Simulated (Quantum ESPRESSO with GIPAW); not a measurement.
**13C and 1H NMR of CH6FN, calculated**

Wanted: NMR shieldings for each site of CH6FN.

Method: DFT, PBEsol, plane-wave PAW (pslibrary 1.0.0 recipes), scalar-relativistic, GIPAW; a patched development version of the program, in Quantum ESPRESSO with GIPAW 8.0dev (patched build).

### 1. The starting structure

It takes space group R3m (No. 160, trigonal). Conventional cell: a = 4.487 Å, b = 4.487 Å, c = 13.652 Å, α = 90.00°, β = 90.00°, γ = 120.00°. Nearest to F lie 3 H at 1.62 Å. Nearest to N lie 3 H at 1.07 Å and 1 C at 1.48 Å. C has 3 H at 1.10 Å and 1 N at 1.48 Å nearest. Nearest to H lie 1 C at 1.10 Å. Nearest to H lie 1 N at 1.07 Å. Farther neighbours and most contacts between anions are not listed.

The cell is a computed entry of the Materials Project; it need not be the form that is stable at ambient conditions.

This structure had its atoms relaxed beforehand (DFT, PBEsol, plane-wave PAW (pslibrary 1.0.0 recipes), Quantum ESPRESSO with GIPAW), starting from the database entry, since shieldings follow bond lengths closely.

### 2. Self-consistent run

The shielding is a linear response of the occupied states, which this run provides. It is converged far beyond what an energy needs, since the response uses the wavefunctions themselves. No empty states are asked for: the response is solved without them. The mesh has a spacing of 0.43 Å⁻¹ at most. The PAW files were made with ld1.x from the pslibrary 1.0.0 recipes, with GIPAW reconstruction switched on (the recipe of F slightly mended, as the packaged one fails to give a sound file).

Input file scf.in:

```
&control
  calculation = 'scf'
  prefix = 'x'
  outdir = './tmp/'
  pseudo_dir = './'
/
&system
  ibrav = 0
  nat = 9
  ntyp = 4
  ecutwfc = 55
  ecutrho = 340
  nbnd = 11
/
&electrons
  conv_thr = 1.0d-10
  mixing_beta = 0.7
  electron_maxstep = 100
/
ATOMIC_SPECIES
  F 18.998 F.pbesol-n-kjpaw_psl.1.0.0-gipaw.UPF
  N 14.007 N.pbesol-n-kjpaw_psl.1.0.0-gipaw.UPF
  C 12.011 C.pbesol-n-kjpaw_psl.1.0.0-gipaw.UPF
  H 1.008 H.pbesol-kjpaw_psl.1.0.0-gipaw.UPF
CELL_PARAMETERS angstrom
  2.24327493 1.29515538 4.55075377
  -2.24327493 1.29515538 4.55075377
  0.00000000 -2.59031076 4.55075377
ATOMIC_POSITIONS crystal
  F 0.99831785 0.99831785 0.99831785
  N 0.38288819 0.38288819 0.38288819
  C 0.49124737 0.49124737 0.49124737
  H 0.65209879 0.25363370 0.65209879
  H 0.65209879 0.65209879 0.25363370
  H 0.61660854 0.22728588 0.22728588
  H 0.25363370 0.65209879 0.65209879
  H 0.22728588 0.22728588 0.61660854
  H 0.22728588 0.61660854 0.22728588
K_POINTS automatic
  4 4 4 0 0 0
```

On the command line:

```console
$ mpirun -np 4 pw.x -nk 4 -in scf.in > scf.out
```

Log:

```text
[...]
as large as its charge; the limit is 4.5
     Functions over the limit replaced by smooth ones with the moment of the charge, as mend_augmentation asks: 2
     This moves results (see INPUT_PW). Waves and levels in the save fit builds from 8.0dev_s219 on
     using ibrav=0 with symmetry is DISCOURAGED, use correct ibrav instead

     bravais-lattice index     =            0
     lattice parameter (alat)  =       9.8952  a.u.
     unit-cell volume          =     535.3472 (a.u.)^3
     number of atoms/cell      =            9
     number of atomic types    =            4
     number of electrons       =        22.00
     number of Kohn-Sham states=           11
     kinetic-energy cutoff     =      55.0000  Ry
     charge density cutoff     =     340.0000  Ry
     scf convergence threshold =      1.0E-10
     mixing beta               =       0.7000
     number of iterations used =            8  plain     mixing
     Exchange-correlation= SLA-PW-PSX-PSC
                           (   1   4  10   8   0   0   0)
[...]
F                 7.00    18.99800     F ( 1.00)
     N                 5.00    14.00700     N ( 1.00)
     C                 4.00    12.01100     C ( 1.00)
     H                 1.00     1.00800     H ( 1.00)

      6 Sym. Ops. (no inversion) found
[...]
number of k points=    13
[...]
Dense  grid:    56679 G-vectors     FFT dimensions: (  60,  60,  60)

     Smooth grid:    29483 G-vectors     FFT dimensions: (  48,  48,  48)

     Check: negative core charge=   -0.000006

     Initial potential from superposition of free atoms

     starting charge      21.9999, renormalised to      22.0000
     Starting wfcs are   18 randomized atomic wfcs

     Self-consistent Calculation

     iteration #  1     ecut=    55.00 Ry     beta= 0.70
     Davidson diagonalization with overlap
     ethr =  1.00E-02,  avg # of iterations =  2.0

     total energy              =    -111.61841321 Ry
     estimated scf accuracy    <       0.78683239 Ry

     iteration #  2     ecut=    55.00 Ry     beta= 0.70
     Davidson diagonalization with overlap
     ethr =  3.58E-03,  avg # of iterations =  2.0

     total energy              =    -111.79625627 Ry
     estimated scf accuracy    <       0.29083020 Ry

     iteration #  3     ecut=    55.00 Ry     beta= 0.70
     Davidson diagonalization with overlap
     ethr =  1.32E-03,  avg # of iterations =  2.0

     total energy              =    -111.84765822 Ry
     estimated scf accuracy    <       0.02003577 Ry

[...]
total energy              =    -111.85443251 Ry
[...]
iteration # 11     ecut=    55.00 Ry     beta= 0.70
     Davidson diagonalization with overlap
     ethr =  4.72E-11,  avg # of iterations =  2.0

     total energy              =    -111.85443251 Ry
     estimated scf accuracy    <          1.4E-10 Ry

     iteration # 12     ecut=    55.00 Ry     beta= 0.70
     Davidson diagonalization with overlap
     ethr =  6.58E-13,  avg # of iterations =  4.5

     End of self-consistent calculation
     [one-electron energies left out]

!    total energy              =    -111.85443251 Ry
     total all-electron energy =      -391.375992 Ry
     estimated scf accuracy    <          3.4E-11 Ry

     The total energy is the sum of the following terms:
     one-electron contribution =     -64.77671495 Ry
     hartree contribution      =      40.55287826 Ry
     xc contribution           =     -23.90105823 Ry
     ewald contribution        =     -39.50380484 Ry
     one-center paw contrib.   =     -24.22573275 Ry

     convergence has been achieved in  12 iterations
[...]
JOB DONE.
```

The job ended after 9.8 s (4 MPI ranks of Arm Neoverse V1, shared host; peak memory 0.42 GiB).

It converged in 12 cycles to an estimated accuracy of 3e-11 Ry, on 13 irreducible k-points.

### 3. Shieldings

The job finds the current that a weak uniform field induces (applied as a long wave, q_gipaw) and the field that this current makes at each nucleus. On atoms with p or d valence electrons much of the paramagnetic part arises close to the nucleus, where the PAW partial waves rebuild the true states. pawproj makes the reconstruction use the PAW data sets' own projectors.

Input file nmr.in:

```
&inputgipaw
  job = 'nmr'
  prefix = 'x'
  tmp_dir = './tmp/'
  restart_mode = 'from_scratch'
  verbosity = 'low'
  q_gipaw = 0.01
  spline_ps = .true.
  conv_threshold = 1.0d-11
  use_nmr_macroscopic_shape = .false.
  pawproj(1) = .true.
  pawproj(2) = .true.
  pawproj(3) = .true.
  pawproj(4) = .true.
/
```

On the command line:

```console
$ mpirun -np 4 gipaw.x -in nmr.in > nmr.out
```

Log:

```text
[banner, memory and clock lines left out]
[a note of our patched build left out]

     Parallelizing q-star over 1 images

     IMPORTANT: XC functional enforced from input :
     Exchange-correlation= PBESOL
                           (   1   4  10   8   0   0   0)
     Any further DFT definition will be discarded
     Please, verify this is what you really want

     In N.pbesol-n-kjpaw_psl.1.0.0-gipaw.UPF the largest augmentation function (projectors 1 and 4, L = 1) is 9.4 times
     as large as its charge; the limit is 4.5
     Functions over the limit replaced by smooth ones with the moment of the charge, as in the saved run: 2

     Check: negative core charge=   -0.000006
[...]
projs nearly linearly dependent: l=0  n1,n2= 1, 2  s=  0.99970544
[...]
WARNING: some symmetry operations do not permute x, y and z, so the susceptibility and the shape term are
     wrong: all shieldings move alike (in wurtzite BN nosym gave 13 and 6 ppm more at 3 and 6 points an axis).
     Run pw.x with nosym, and raise the mesh until the susceptibility stays

     alpha_pv=     38.5603 eV

     spline_ps is .false., expect some extrapolation errors

     q-space interpolation up to    66.00 Rydberg

     GIPAW job: nmr
     NMR macroscopic correction: no
[...]
Computing the magnetic susceptibility     isolve=0    ethr=  0.1000E-10
     Starting from scratch
     k-point #    1 of    13      pool #  1    cpu time:       0.7
[...]
End of magnetic susceptibility calculation

     f-sum rule (1st term):
           -20.3351         -0.0000         -0.0000
            -0.0000        -20.3351          0.0000
             0.0000         -0.0000        -20.3412

     f-sum rule (2nd term):
            -0.5061          0.0000          0.0000
            -0.0000         -0.5061          0.0000
             0.0000          0.0000         -0.4997

     f-sum rule (should be   -20.8383):
           -20.8412         -0.0000         -0.0000
            -0.0000        -20.8412          0.0000
             0.0000         -0.0000        -20.8409

[... susceptibilities left out ...]
     Contributions to the NMR chemical shifts: -------------------------------

     Macroscopic shape contribution in ppm:                    0.00
             0.0000          0.0000          0.0000
             0.0000          0.0000          0.0000
             0.0000          0.0000          0.0000

     Core contribution in ppm:

     Atom  1  F   pos: (  0.000000 -0.000000  2.602838)  core sigma:         305.83
     Atom  2  N   pos: (  0.000000 -0.000000  0.998275)  core sigma:         235.22
     Atom  3  C   pos: (  0.000000  0.000000  1.280792)  core sigma:         199.99
     Atom  4  H   pos: (  0.170705 -0.098557  1.353871)  core sigma:           0.00
     Atom  5  H   pos: ( -0.000000  0.197113  1.353871)  core sigma:           0.00
     Atom  6  H   pos: (  0.166788  0.096295  0.930935)  core sigma:           0.00
     Atom  7  H   pos: ( -0.170705 -0.098557  1.353871)  core sigma:           0.00
     Atom  8  H   pos: (  0.000000 -0.192591  0.930935)  core sigma:           0.00
     Atom  9  H   pos: ( -0.166788  0.096295  0.930935)  core sigma:           0.00

     Bare contribution in ppm:

     Atom  1  F   pos: (  0.000000 -0.000000  2.602838)  bare sigma:          86.93
[...]
Atom  2  N   pos: (  0.000000 -0.000000  0.998275)  bare sigma:          41.48
[...]
Atom  3  C   pos: (  0.000000  0.000000  1.280792)  bare sigma:          -2.73
[...]
Atom  4  H   pos: (  0.170705 -0.098557  1.353871)  bare sigma:          20.72
[...]
Atom  5  H   pos: ( -0.000000  0.197113  1.353871)  bare sigma:          20.72
[...]
Atom  6  H   pos: (  0.166788  0.096295  0.930935)  bare sigma:          13.72
[...]
Atom  7  H   pos: ( -0.170705 -0.098557  1.353871)  bare sigma:          20.72
[...]
Atom  8  H   pos: (  0.000000 -0.192591  0.930935)  bare sigma:          13.72
[...]
Atom  9  H   pos: ( -0.166788  0.096295  0.930935)  bare sigma:          13.72
[...]
Diamagnetic contribution in ppm:

     Atom  1  F   pos: (  0.000000 -0.000000  2.602838)  dia sigma:          42.81
[...]
Atom  2  N   pos: (  0.000000 -0.000000  0.998275)  dia sigma:           7.33
[...]
Atom  3  C   pos: (  0.000000  0.000000  1.280792)  dia sigma:           4.72
[...]
Atom  4  H   pos: (  0.170705 -0.098557  1.353871)  dia sigma:           1.09
[...]
Atom  5  H   pos: ( -0.000000  0.197113  1.353871)  dia sigma:           1.09
[...]
Atom  6  H   pos: (  0.166788  0.096295  0.930935)  dia sigma:           0.93
[...]
Atom  7  H   pos: ( -0.170705 -0.098557  1.353871)  dia sigma:           1.09
[...]
Atom  8  H   pos: (  0.000000 -0.192591  0.930935)  dia sigma:           0.93
[...]
Atom  9  H   pos: ( -0.166788  0.096295  0.930935)  dia sigma:           0.93
[...]
Paramagnetic contribution in ppm:

     Atom  1  F   pos: (  0.000000 -0.000000  2.602838)  para sigma:         150.73
[...]
Atom  2  N   pos: (  0.000000 -0.000000  0.998275)  para sigma:         -30.33
[...]
Atom  3  C   pos: (  0.000000  0.000000  1.280792)  para sigma:         -33.77
[...]
Atom  4  H   pos: (  0.170705 -0.098557  1.353871)  para sigma:           0.00
[...]
Atom  5  H   pos: ( -0.000000  0.197113  1.353871)  para sigma:           0.00
[...]
Atom  6  H   pos: (  0.166788  0.096295  0.930935)  para sigma:           0.00
[...]
Atom  7  H   pos: ( -0.170705 -0.098557  1.353871)  para sigma:           0.00
[...]
Atom  8  H   pos: (  0.000000 -0.192591  0.930935)  para sigma:           0.00
[...]
Atom  9  H   pos: ( -0.166788  0.096295  0.930935)  para sigma:           0.00
[...]
Paramagnetic US occ-occ contribution in ppm:

     Atom  1  F   pos: (  0.000000 -0.000000  2.602838)  para_oo sigma:          -0.26
[...]
Atom  2  N   pos: (  0.000000 -0.000000  0.998275)  para_oo sigma:          -0.34
[...]
Atom  3  C   pos: (  0.000000  0.000000  1.280792)  para_oo sigma:          -0.06
[...]
Atom  4  H   pos: (  0.170705 -0.098557  1.353871)  para_oo sigma:           0.00
[...]
Atom  5  H   pos: ( -0.000000  0.197113  1.353871)  para_oo sigma:           0.00
[...]
Atom  6  H   pos: (  0.166788  0.096295  0.930935)  para_oo sigma:           0.00
[...]
Atom  7  H   pos: ( -0.170705 -0.098557  1.353871)  para_oo sigma:           0.00
[...]
Atom  8  H   pos: (  0.000000 -0.192591  0.930935)  para_oo sigma:           0.00
[...]
Atom  9  H   pos: ( -0.166788  0.096295  0.930935)  para_oo sigma:           0.00
[...]
Paramagnetic US L_R Q_R contribution in ppm:

     Atom  1  F   pos: (  0.000000 -0.000000  2.602838)  para_lq sigma:        -320.55
[...]
Atom  2  N   pos: (  0.000000 -0.000000  0.998275)  para_lq sigma:         -47.60
[...]
Atom  3  C   pos: (  0.000000  0.000000  1.280792)  para_lq sigma:         -24.15
[...]
Atom  4  H   pos: (  0.170705 -0.098557  1.353871)  para_lq sigma:           0.00
[...]
Atom  5  H   pos: ( -0.000000  0.197113  1.353871)  para_lq sigma:           0.00
[...]
Atom  6  H   pos: (  0.166788  0.096295  0.930935)  para_lq sigma:           0.00
[...]
Atom  7  H   pos: ( -0.170705 -0.098557  1.353871)  para_lq sigma:           0.00
[...]
Atom  8  H   pos: (  0.000000 -0.192591  0.930935)  para_lq sigma:           0.00
[...]
Atom  9  H   pos: ( -0.166788  0.096295  0.930935)  para_lq sigma:           0.00
[...]
Total NMR chemical shifts in ppm: ---------------------------------------
     (adopting the Simpson convention for anisotropy and asymmetry)-----------

     Atom  1  F   pos: (  0.000000 -0.000000  2.602838)  Total sigma:         265.49
           307.5492         -0.0000         -0.0000
             0.0000        307.5492          0.0000
             0.0000          0.0000        181.3632

     F       1    anisotropy:   -126.19    eta:    0.0000
[...]
Atom  2  N   pos: (  0.000000 -0.000000  0.998275)  Total sigma:         205.76
           212.6470         -0.0000          0.0000
            -0.0000        212.6470          0.0000
             0.0000          0.0000        191.9843

     N       2    anisotropy:    -20.66    eta:    0.0000
[...]
Atom  3  C   pos: (  0.000000  0.000000  1.280792)  Total sigma:         144.00
           129.9421         -0.0000         -0.0000
            -0.0000        129.9421          0.0000
             0.0000          0.0000        172.1087

     C       3    anisotropy:     42.17    eta:    0.0000
[...]
Atom  4  H   pos: (  0.170705 -0.098557  1.353871)  Total sigma:          21.82
            22.4222         -2.6962          3.4801
            -2.6962         19.3089         -2.0092
             4.6034         -2.6578         23.7219

     H       4    anisotropy:     10.05    eta:    0.2133
[...]
Atom  5  H   pos: ( -0.000000  0.197113  1.353871)  Total sigma:          21.82
[... its tensor is left out ...]
     Atom  6  H   pos: (  0.166788  0.096295  0.930935)  Total sigma:          14.65
            25.1971         12.5449         -6.9445
            12.5449         10.7115         -4.0094
            -8.1720         -4.7181          8.0504

     H       6    anisotropy:     30.88    eta:    0.0865
[...]
Atom  7  H   pos: ( -0.170705 -0.098557  1.353871)  Total sigma:          21.82
[... its tensor is left out ...]
     Atom  8  H   pos: (  0.000000 -0.192591  0.930935)  Total sigma:          14.65
[... its tensor is left out ...]
     Atom  9  H   pos: ( -0.166788  0.096295  0.930935)  Total sigma:          14.65
[... its tensor is left out ...]
```

Run time: 65 s. Hardware: 4 MPI ranks; peak memory 0.36 GiB; 4.4 min of CPU time.

The f-sum rule is met to 0.0029 of 20.8 (0.01 %). Converged shieldings require that this miss be small, but a small miss does not prove them. gipaw.x warns that with these symmetry operations the susceptibility and the shape term are unreliable; the other terms are not touched. This build smooths some augmentation functions of the files as it reads them, which, it says, moves results; by how much was not measured here.

From the symmetric part of each tensor, with principal values σ11 ≤ σ22 ≤ σ33: σ_iso is their mean, the span is σ33 − σ11 and the skew 3(σ_iso − σ22)/span. (gipaw.x prints an anisotropy in another convention.)

```
site  atom no.  atoms in cell  σ_iso (ppm)  span (ppm)   skew
   F         1              1        265.5       126.2  -1.00
   N         2              1        205.8        20.7  -1.00
   C         3              1        144.0        42.2   1.00
H(1)         4              3        21.82       10.77   0.73
H(2)         6              3        14.65       31.77   0.89
```

The macroscopic shape term is switched off. For a spherical sample the valence susceptibility of this run would add about 5 ppm to every site, a rough estimate, since the susceptibility converges slowly and lacks part of the PAW terms, above all in hexagonal and trigonal cells. Differences within the crystal don't depend on it, but shieldings of different compounds can't be compared to better than a few ppm without it.

An axis of order three or more runs through F, N and C, so two principal values coincide and the skew is ±1. In this run the largest span is that of F (site symmetry 3m), with principal values 181.4, 307.5 and 307.5 ppm. On H(2) the most shielded direction lies along its short bond to N.

How the isotropic values are made up (ppm). The core part is that of the free atom's core; bare is the current of the smooth valence states; the last two are what the PAW spheres add to the diamagnetic and the paramagnetic current:

| site | core | bare | reconstruction, dia | reconstruction, para |
| --- | --- | --- | --- | --- |
| F | 305.8 | 86.9 | 42.8 | -170.1 |
| N | 235.2 | 41.5 | 7.3 | -78.3 |
| C | 200.0 | -2.7 | 4.7 | -58.0 |
| H(1) | 0.0 | 20.7 | 1.1 | 0.0 |
| H(2) | 0.0 | 13.7 | 0.9 | 0.0 |

### 4. From shieldings to shifts

A shielding is counted from the bare nucleus and a shift from a reference compound, with the opposite sign. A fitted line does better than one reference, as its slope takes up part of the functional's error. For ¹H and ⁷Li, with little paramagnetic shielding, slope and scatter come mostly from geometry, vibration and the shape term.

Reference lines, from the same functional and files: 13C: δ = (162.2 − σ), zero at TMS, fitted to 5 measured values, from C, Li2CO3, MgCO3, Na2CO3 and SiC, with a scatter of 0.85 ppm r.m.s., on σ without the shape term; 1H: δ = (29.71 − σ) / 1.204, zero at TMS, fitted to 11 measured values, from Ca(BH4)2, Ca(OH)2, CsH2PO4, LiBH4, LiH, MgH2, NaH, NaOH and NH4H2PO4, with a scatter of 0.61 ppm r.m.s., with σ taken with the shape term of a sphere (5.5 ppm here). Kinds of site that fitted badly were split off after the misses were seen, so the scatter is that of the points kept.

Covalently bonded atoms count as neighbours within 1.18 times the sum of their radii. Otherwise a cation's neighbours lie within 1.2 times its shortest bond (1.3 for large cations, each anion's radius taken off where they differ), and an anion's are the cations that count it.

| site | atom no. | atoms in cell | surroundings | bonds (Å) | δ_iso (ppm) |
| --- | --- | --- | --- | --- | --- |
| F | 1 | 1 | accepts 3 H bonds | 1.619 | - |
| N | 2 | 1 | bound to C and 3 H | 1.07 to 1.48 | - |
| C | 3 | 1 | CNH3 | 1.10 to 1.48 | 18.3 |
| H(1) | 4 | 3 | bound to C | 1.101 | 2.02 |
| H(2) | 6 | 3 | bound to N, H bond to F at 1.62 Å | 1.068 | 7.97 |

The 2 H sites spread over 7.16 ppm in shielding, from H(2) (least shielded) to H(1).

[end of part 1 of 2]

[Banner, clock, file and message-heading lines were taken out of the pw.x and gipaw.x logs.]

[Logs are printed without paths, hosts, clocks, repeated set-up lines and the standing remarks that a program may print on its own settings, such as how far it seeks lower states.]

[Hosts, paths, dates, database ids (printed as entryN), source tags and the programs' standing remarks are cut or masked in the printed files.]

[Where no reference line passes its bar on scatter, no shift is given, so a measured shift of this compound may stand uncompared.]
